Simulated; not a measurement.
## SiC (Moissanite): convergence and level of theory in optics

How far do the settings move the optical read-outs of SiC (Moissanite)?

Calculated with an electronic-structure code; DFT, PBE, plane-wave PAW, default files, scalar-relativistic, independent-particle optical response without local fields.

Most raw output is cut from this account.

### 1. Starting point

The structure is hexagonal, space group P6_3mc (No. 186). Conventional cell: a = 3.076 Å, b = 3.076 Å, c = 5.048 Å, α = 90.00°, β = 90.00°, γ = 120.00°. Si has 4 C at 1.87 to 1.94 Å nearest. Nearest to C lie 4 Si at 1.87 to 1.94 Å. Farther neighbours are not listed.

### 2. Spectrum

With the density converged, the vertical transitions are summed over the zone.

Contents of input.yaml:

```yaml
crystal:
  lattice:
    - [3.076, 0.0, 0.0]
    - [-1.538, 2.663894142, 0.0]
    - [0.0, 0.0, 5.048]
  atoms:
    - { symbol: Si, position: [0.6666666667, 0.3333333333, 0.5] }
    - { symbol: Si, position: [0.3333333333, 0.6666666667, 0.0] }
    - { symbol: C, position: [0.6666666667, 0.3333333333, 0.885] }
    - { symbol: C, position: [0.3333333333, 0.6666666667, 0.385] }
kpoints:
  mp_grid: { grid: [8, 8, 5] }
scf:
  occupations: { method: fixed }
hamiltonian:
  xc: pbe
  pseudopotentials: { kind: paw }
output:
  optics:
    e_range: [0, 22]
    de: 0.05
    sigma: 0.1
    nscf_kmesh: { grid: [12, 12, 6] }
    bands: { spectra_wanted_up_to: 22 }
```

The run is started by

```sh
> dft run input.yaml --threads 4 --pin off --max-ram 8192MiB --backend cpu --events-out ev --progress --plain --runs-dir out
```

Wall time 11 s (4 threads of Intel Xeon Platinum 8559C (Emerald Rapids), shared host); peak memory 0.73 GiB.

This step gave:

| Item | Value |
| --- | --- |
| electronic dielectric constant ε∞, mean over x, y and z (by symmetry where fewer were run) | 7.293 |
| absorption onset, first axis (α over 10⁴ cm⁻¹, or the direct gap if that lies higher) | 4.678 eV |
| main peak of Im epsilon, first axis | 6.505 eV |
| least direct gap on the mesh | 4.079 eV |
| bands summed | 31 |
| spectra valid up to | 27.46 eV |
| program's estimate of the k-sum error in Im epsilon | 0.05 % |
| electrons in the f-sum | 13.55 |

The Im ε has structure finer than the step of the table below, so its rows give means over 1 eV, whole bins alone (the curve runs from 0 to 22 eV). Peaks (eV: height): E ∥ x or y 6.5: 21.8; E ∥ z 6.5: 22.0, 7.3: 19.3.

Im ε against photon energy; means over each step:

| photon energy (eV) | E ∥ x or y | E ∥ z |
| --- | --- | --- |
| 4 | 9.7e-4 | 2.4e-4 |
| 5 | 1.64 | 6.41 |
| 6 | 13.9 | 16.2 |
| 7 | 17.3 | 16.9 |
| 8 | 12.7 | 12.2 |
| 9 | 9.90 | 8.51 |
| 10 | 6.11 | 5.09 |
| 11 | 3.89 | 3.70 |
| 12 | 2.89 | 2.72 |
| 13 | 2.06 | 1.95 |
| 14 | 1.44 | 1.34 |
| 15 | 1.06 | 0.927 |
| 16 | 0.776 | 0.697 |
| 17 | 0.562 | 0.575 |
| 18 | 0.428 | 0.446 |
| 19 | 0.333 | 0.342 |
| 20 | 0.233 | 0.308 |
| 21 | 0.199 | 0.278 |

### 3. Sum at the mesh points, 12×12×6

How good is the plain sum over mesh points?

input.yaml: that of step 2 with these lines changed.

```diff
@@ -23,2 +23,3 @@
     nscf_kmesh: { grid: [12, 12, 6] }
+    kdotp_interpolation: "off"
     bands: { spectra_wanted_up_to: 22 }
```

Run time: 2.6 s. Hardware: 4 threads; peak memory 0.41 GiB.

This step gave:

- electronic dielectric constant ε∞, mean over x, y and z (by symmetry where fewer were run): 7.297

The sum runs over mesh points 0.21 Å⁻¹ apart with no interpolation, so peaks are partly noise of the mesh and static values carry its error.

The Im ε, E ∥ x or y has structure finer than the step of the table below, so its rows give means over 0.5 eV, whole bins alone (the curve runs from 0 to 22 eV). Peaks (eV: height): base run 6.50: 21.8; sum at the mesh points, 12×12×6 6.00: 20.5, 6.25: 25.3, 6.80: 18.8, 7.35: 22.5, 8.05: 14.5, 9.05: 12.2, 10.70: 6.50.

The runs together, line E ∥ x or y. Im ε, E ∥ x or y against photon energy; means over each step:

| photon energy (eV) | base run | sum at the mesh points, 12×12×6 |
| --- | --- | --- |
| 4.0 | 5.5e-5 | 0 |
| 4.5 | 0.0562 | 0.0557 |
| 5.0 | 1.51 | 1.67 |
| 5.5 | 4.39 | 3.79 |
| 6.0 | 14.4 | 17.3 |
| 6.5 | 21.4 | 17.1 |
| 7.0 | 18.0 | 17.5 |
| 7.5 | 12.4 | 15.8 |
| 8.0 | 12.9 | 12.6 |
| 8.5 | 11.8 | 11.7 |
| 9.0 | 10.0 | 10.3 |
| 9.5 | 7.89 | 6.47 |
| 10.0 | 6.04 | 5.94 |
| 10.5 | 4.73 | 5.10 |
| 11.0 | 3.84 | 4.39 |
| 11.5 | 3.38 | 3.55 |
| 12.0 | 2.90 | 2.86 |
| 12.5 | 2.42 | 1.83 |
| 13.0 | 2.05 | 2.01 |
| 13.5 | 1.72 | 1.78 |
| 14.0 | 1.42 | 1.71 |
| 14.5 | 1.22 | 1.13 |
| 15.0 | 1.06 | 1.08 |
| 15.5 | 0.904 | 0.906 |
| 16.0 | 0.776 | 0.771 |
| 16.5 | 0.655 | 0.634 |
| 17.0 | 0.560 | 0.540 |
| 17.5 | 0.488 | 0.487 |
| 18.0 | 0.425 | 0.390 |
| 18.5 | 0.385 | 0.380 |
| 19.0 | 0.336 | 0.411 |
| 19.5 | 0.268 | 0.271 |
| 20.0 | 0.232 | 0.214 |
| 20.5 | 0.215 | 0.192 |
| 21.0 | 0.196 | 0.203 |
| 21.5 | 0.185 | 0.165 |

ε∞ hardly moves (7.293 to 7.297) and the least direct gap stays at 4.08 eV, in 23 % of the base run's time.

### 4. Norm-conserving files

Norm-conserving potentials need a higher cutoff and treat the core region otherwise than PAW, so they check the potentials.

This step: DFT, PBE, plane waves, norm-conserving files, scalar-relativistic, independent-particle optical response without local fields.

input.yaml: that of step 3 with these lines changed.

```diff
@@ -16,3 +16,3 @@
   xc: pbe
-  pseudopotentials: { kind: paw }
+  pseudopotentials: { kind: nc }
 output:
@@ -23,3 +23,2 @@
     nscf_kmesh: { grid: [12, 12, 6] }
-    kdotp_interpolation: "off"
     bands: { spectra_wanted_up_to: 22 }
```

It took 16 s on 4 threads; peak memory 0.92 GiB.

This step gave:

| Item | Value |
| --- | --- |
| electronic dielectric constant ε∞, mean over x, y and z (by symmetry where fewer were run) | 7.290 |
| absorption onset, first axis (α over 10⁴ cm⁻¹, or the direct gap if that lies higher) | 4.671 eV |
| main peak of Im epsilon, first axis | 6.503 eV |
| least direct gap on the mesh | 4.069 eV |
| spectra valid up to | 27.47 eV |
| electrons in the f-sum | 13.45 |

The runs together, line E ∥ x or y. The Im ε, E ∥ x or y by photon energy; read off at these points:

| photon energy (eV) | base run | norm-conserving files |
| --- | --- | --- |
| 4.0 | 0 | 0 |
| 5.0 | 1.45 | 1.48 |
| 6.0 | 14.8 | 15.0 |
| 6.5 | 21.8 | 21.9 |
| 7.0 | 19.2 | 19.1 |
| 8.0 | 13.3 | 13.3 |
| 9.0 | 9.97 | 9.91 |
| 10.0 | 6.00 | 5.95 |
| 11.0 | 3.83 | 3.80 |
| 12.0 | 2.90 | 2.87 |
| 13.0 | 2.04 | 2.02 |
| 14.0 | 1.42 | 1.41 |
| 15.0 | 1.07 | 1.06 |
| 16.0 | 0.776 | 0.771 |
| 17.0 | 0.560 | 0.556 |
| 18.0 | 0.424 | 0.422 |
| 19.0 | 0.338 | 0.337 |
| 20.0 | 0.232 | 0.232 |
| 21.0 | 0.195 | 0.193 |
| 22.0 | 0.201 | 0.199 |

ε∞ stays at 7.29, the least direct gap goes from 4.08 to 4.07 eV, the onset hardly moves (4.678 to 4.671 eV) and the main peak stays at 6.50 eV, at 1.4 times the base run's time.

### 5. Runs side by side

Times are for 4 threads of Intel Xeon Platinum 8559C (Emerald Rapids), shared host. The runs compared:

| no. | run | electronic dielectric constant ε∞, mean over x, y and z (by symmetry where fewer were run) | least direct gap on the mesh (eV) | time | memory (GiB) |
| --- | --- | --- | --- | --- | --- |
| 1 | spectrum | 7.293 | 4.079 | 11 s | 0.73 |
| 2 | sum at the mesh points, 12×12×6 (k not converged) | 7.297 | 4.079 | 2.6 s | 0.41 |
| 3 | norm-conserving files | 7.290 | 4.069 | 16 s | 0.92 |

### 6. Summary of results

```json
{
 "electronic dielectric constant ε∞, mean over x, y and z (by symmetry where fewer were run) (independent particles)": "7.29",
 "absorption onset, first axis (α over 10⁴ cm⁻¹, or the direct gap if that lies higher)": "4.68 eV",
 "main peak of Im epsilon, first axis": "6.50 eV"
}
```

ε∞ changes by under 1 % in “sum at the mesh points, 12×12×6” and “norm-conserving files”. The absorption coefficient passes 10⁴ cm⁻¹ only at 4.68 eV, 0.60 eV above the least direct gap: the lowest transitions are weak or forbidden for this polarisation, or few states take part. Excitons and phonon-assisted transitions are missing, and so are local fields; PBE gaps are as a rule too small, which pulls the onset down and ε∞ up. In the base run ε includes the program's bounded estimate of what the bands above those summed add.

[Logs are printed without paths, hosts, clocks, repeated set-up lines and the standing remarks that a program may print on its own settings, such as how far it seeks lower states.]

[Hosts, paths, dates, database ids (printed as entryN), source tags and the programs' standing remarks are cut or masked in the printed files.]
